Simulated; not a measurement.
# Monolayer Zn3In2S6: surface electronic structure, part 4 of 4

How far below the vacuum do the levels of monolayer Zn3In2S6 lie, and where along the normal do they sit? Spin–orbit coupling is left out of the bands unless a step names it.

DFT, LDA, plane-wave PAW, default files, scalar-relativistic.

So far, work function, upper face (eV): step 3 (relaxation) 7.01.

## Step 4: Bands by layer (continued)

Share of each shell in the spectrum's area (%), by photon energy:

```tsv
shell	21.2 eV	60 eV	1486.7 eV	5414.7 eV
S 3s	0.0	6.7	13.1	29.6
S 3p	72.2	14.0	7.9	5.0
Zn 4s	0.1	0.4	1.5	4.8
Zn 3d	27.1	78.1	46.0	14.0
In 5s	0.0	0.0	0.6	3.9
In 5p	0.3	0.0	0.4	1.8
In 4d	0.0	0.9	30.4	40.7
```

Regions along c: top from 20.9 to 26.6 Å, middle from 13.5 to 16.8 Å, bottom from 3.7 to 9.8 Å.

States with weight above 0.08 nearest the zero at Γ of the zone, within the window kept, -8.0 to 4.6 eV (levels that the program groups as degenerate share a row):

```tsv
E (eV)	weight, total	weight, top	weight, middle	weight, bottom
-2.23	1.00	0.25	0.21	0.09
-2.13	2.00	0.00	1.38	0.00
-1.82	2.00	0.00	1.34	0.00
-0.94	1.00	0.06	0.06	0.72
-0.92	2.00	0.15	0.09	0.00
-0.33	1.00	0.45	0.09	0.10
0.18	2.00	1.87	0.00	0.00
0.23	1.00	0.09	0.08	0.09
1.30	1.00	0.07	0.58	0.01
2.08	1.00	0.02	0.53	0.02
```

The largest force component on a free atom is 0.104 eV/Å. The relaxation held a dispersion term that this run leaves out, so the two needn't agree; the term doesn't enter the levels. At the Fermi level the DOS is 6.00 states/eV a cell, and on the broadened curves S 3p holds 83 % of the total there.

## Step 5: Without the dipole correction

Leaving out the dipole correction shows the spurious field between unlike faces.

The input, input.yaml:

```yaml
crystal:
  lattice:
    - [3.8700000002, 0.0, 0.0]
    - [-1.9350000001, 3.3515183128, 0.0]
    - [0.0, 0.0, 30.80418]
  atoms:
    - { symbol: S, position: [0.6666666667, 0.3333333333, 0.732737274] }
    - { symbol: Zn, position: [0.3333333333, 0.6666666667, 0.7170996132] }
    - { symbol: S, position: [0.3333333333, 0.6666666667, 0.638914994] }
    - { symbol: Zn, position: [0.6666666667, 0.3333333333, 0.6244396963] }
    - { symbol: S, position: [0.6666666667, 0.3333333333, 0.5470516045] }
    - { symbol: In, position: [0.0, 0.0, 0.5066435261] }
    - { symbol: S, position: [0.3333333333, 0.6666666667, 0.4603119045] }
    - { symbol: Zn, position: [0.3333333333, 0.6666666667, 0.3892035142] }
    - { symbol: S, position: [0.6666666667, 0.3333333333, 0.3642858737] }
    - { symbol: In, position: [0.6666666667, 0.3333333333, 0.2845627172] }
    - { symbol: S, position: [0.3333333333, 0.6666666667, 0.2502721754] }
kpoints:
  mp_grid: { grid: [12, 12, 1] }
scf:
  occupations: { method: fermi_dirac, width: 0.02 }
  n_extra_bands: 14
hamiltonian:
  xc: lda
  pseudopotentials: { kind: paw }
output:
  forces: true
  write_potential: true
  volumetric_format: []
  dos:
    projected: true
    de: 0.05
    e_range: [-30, 12]
    method: { smearing: { sigma: 0.12, scheme: gaussian } }
```

Command:

```console
> dft run input.yaml --threads 2 --pin off --max-ram 6144MiB --backend cpu --events-out ev --progress --plain --runs-dir out
```

Numbers of over 12 decimals in the logs are rounded to 6 here.

Output:

```text
[...]
Crystal: 11 atoms, lattice volume = 399.542 Å³
Basis set: ecut = 420 eV, 7891 PW (Γ)
Bands: 63, of which v1, the nominal top of the filled ones, is band 49 counted from 1 (48 counted from 0)
Symmetry: 6 space group operations
[...]
k-points: 19 of 144 (time reversal used)
[...]
SCF iter   1: F=—  HF=-25877.183932 eV  |F-HF|=—  |Δ(HF+E_count)|=         —  Δρ=6.75e-3  dr2=4.89e0  ethr=1.77e-3  ⟨swp⟩=10.7  Hψ=6515  notcnv=0  defer=25
[...]
SCF iter  18: F=-25876.703611 eV  HF=-25876.703611 eV  |F-HF|=3.26e-8  |Δ(HF+E_count)|=   1.35e-7  Δρ=3.66e-6  dr2=7.12e-8  ethr=1.02e-10  ⟨swp⟩=22.3  Hψ=11700  notcnv=0
SCF 1 converged in 18 iterations: F = -25876.703611 eV  dr2 = 7.12e-8
[...]
SCF converged after 18 iterations
Free energy (F): -25876.703611 eV
[...]
Internal energy: -25876.696830 eV  (E = F + TS)
E sigma→0 (E₀):  -25876.700220 eV
Entropy (-TS):   -0.006781 eV (-0.616 meV/atom)
Fermi energy:    1.907415 eV
[...]
--- Forces (eV/Å), atoms counted from 1 ---
  atom   1  S      0.00000000     0.00000000     0.12243368
  atom   2  Zn     0.00000000    -0.00000000     0.05721399
  atom   3  S     -0.00000000    -0.00000000     0.02048909
  atom   4  Zn     0.00000000     0.00000000     0.03102205
  atom   5  S      0.00000000    -0.00000000    -0.02411798
  atom   6  In     0.00000000     0.00000000     0.01744482
  atom   7  S      0.00000000     0.00000000    -0.00677698
  atom   8  Zn     0.00000000    -0.00000000    -0.01310182
  atom   9  S      0.00000000     0.00000000    -0.04897616
  atom  10  In    -0.00000000     0.00000000    -0.11878643
  atom  11  S      0.00000000    -0.00000000    -0.03677955
  max |Σ_I F_I| component: 6.47e-5 eV/Å
--- Band table (eV; the first three rows and the last of 19) ---
  k-point 0: bands = [... 45 lower, 0.9995, 0.9995, 1.5761, 2.0903, 2.0903, 2.1379, 3.2110, 3.9999, ... 10 higher]
  k-point 1: bands = [... 45 lower, 0.9025, 1.3478, 1.6058, 1.8207, 1.9887, 2.4687, 3.4264, 4.3351, ... 10 higher]
  k-point 2: bands = [... 45 lower, 0.6825, 0.9345, 1.7270, 1.8447, 1.9186, 3.0572, 3.6464, 4.1722, ... 10 higher]
  k-point 18: bands = [... 45 lower, -0.5876, -0.1751, 0.5778, 1.7671, 2.8492, 3.1191, 4.0538, 4.5938, ... 10 higher]
```

It took 38 s on 2 threads of Arm Neoverse V2, shared host; peak memory 0.77 GiB; 75 s of CPU time.

Residual by cycle:

cycle, log10 residual and a bar from the least value:
```
        1        0.7 ##############################
        3        0.7 ##############################
        4        0.6 ##############################
        6        0.7 ##############################
        7       -0.1 ###########################
        9       -0.9 ########################
       10       -0.9 ########################
       12       -1.6 #####################
       13       -4.1 ############
       15       -3.9 ############
       16       -4.7 #########
       18       -7.1
```

The run finished; it serves as a test, and its numbers are not taken as the result.

## Step 6: Outcome

| Item | Value |
| --- | --- |
| work function | 7.02 eV (other face 3.88 eV) |

**Reading.** The Fermi level of monolayer Zn3In2S6 lies 7.02 eV (other face 3.88 eV) below the vacuum. At 21.2 eV the valence spectrum has its highest listed peaks within 10.8 eV at 0.1 eV (S 3p), 1.3 eV (S 3p), 2.3 eV (S 3p), 5.9 eV (Zn 3d) and 6.7 eV (Zn 3d). At 1486.7 eV the valence spectrum has its highest listed peaks within 13 eV at 5.8 eV (Zn 3d), 6.6 eV (Zn 3d) and 11.2 eV (S 3s), and the deeper In 4d line at 14.8 eV is higher still (without the spin–orbit splitting that a measurement shows). The shell named is the one with most of the intensity, cross sections included, not always the one with most states there. In the main run, from 1486.7 eV towards hard X-rays the S 3s share grows by 17 points, as its cross section falls more slowly with photon energy than those of the shells it gains on. The in-plane lattice is the parent's, not this functional's own. Semilocal functionals put filled localised shells such as Zn 3d too near the top of the filled states. Small or evenly spaced maxima in the DOS and spectra can be ripples of the k-mesh. Spin–orbit coupling is left out, which matters for the heavy atoms here.

[Logs are printed without paths, hosts, clocks, repeated set-up lines and the standing remarks that a program may print on its own settings, such as how far it seeks lower states.]

[Hosts, paths, dates, database ids (printed as entryN), source tags and the programs' standing remarks are cut or masked in the printed files.]

[Maps of the electrostatic potential energy from the program leave out the sawtooth potential of an applied field or a dipole correction, so their vacuum need not be flat; work functions include it.]
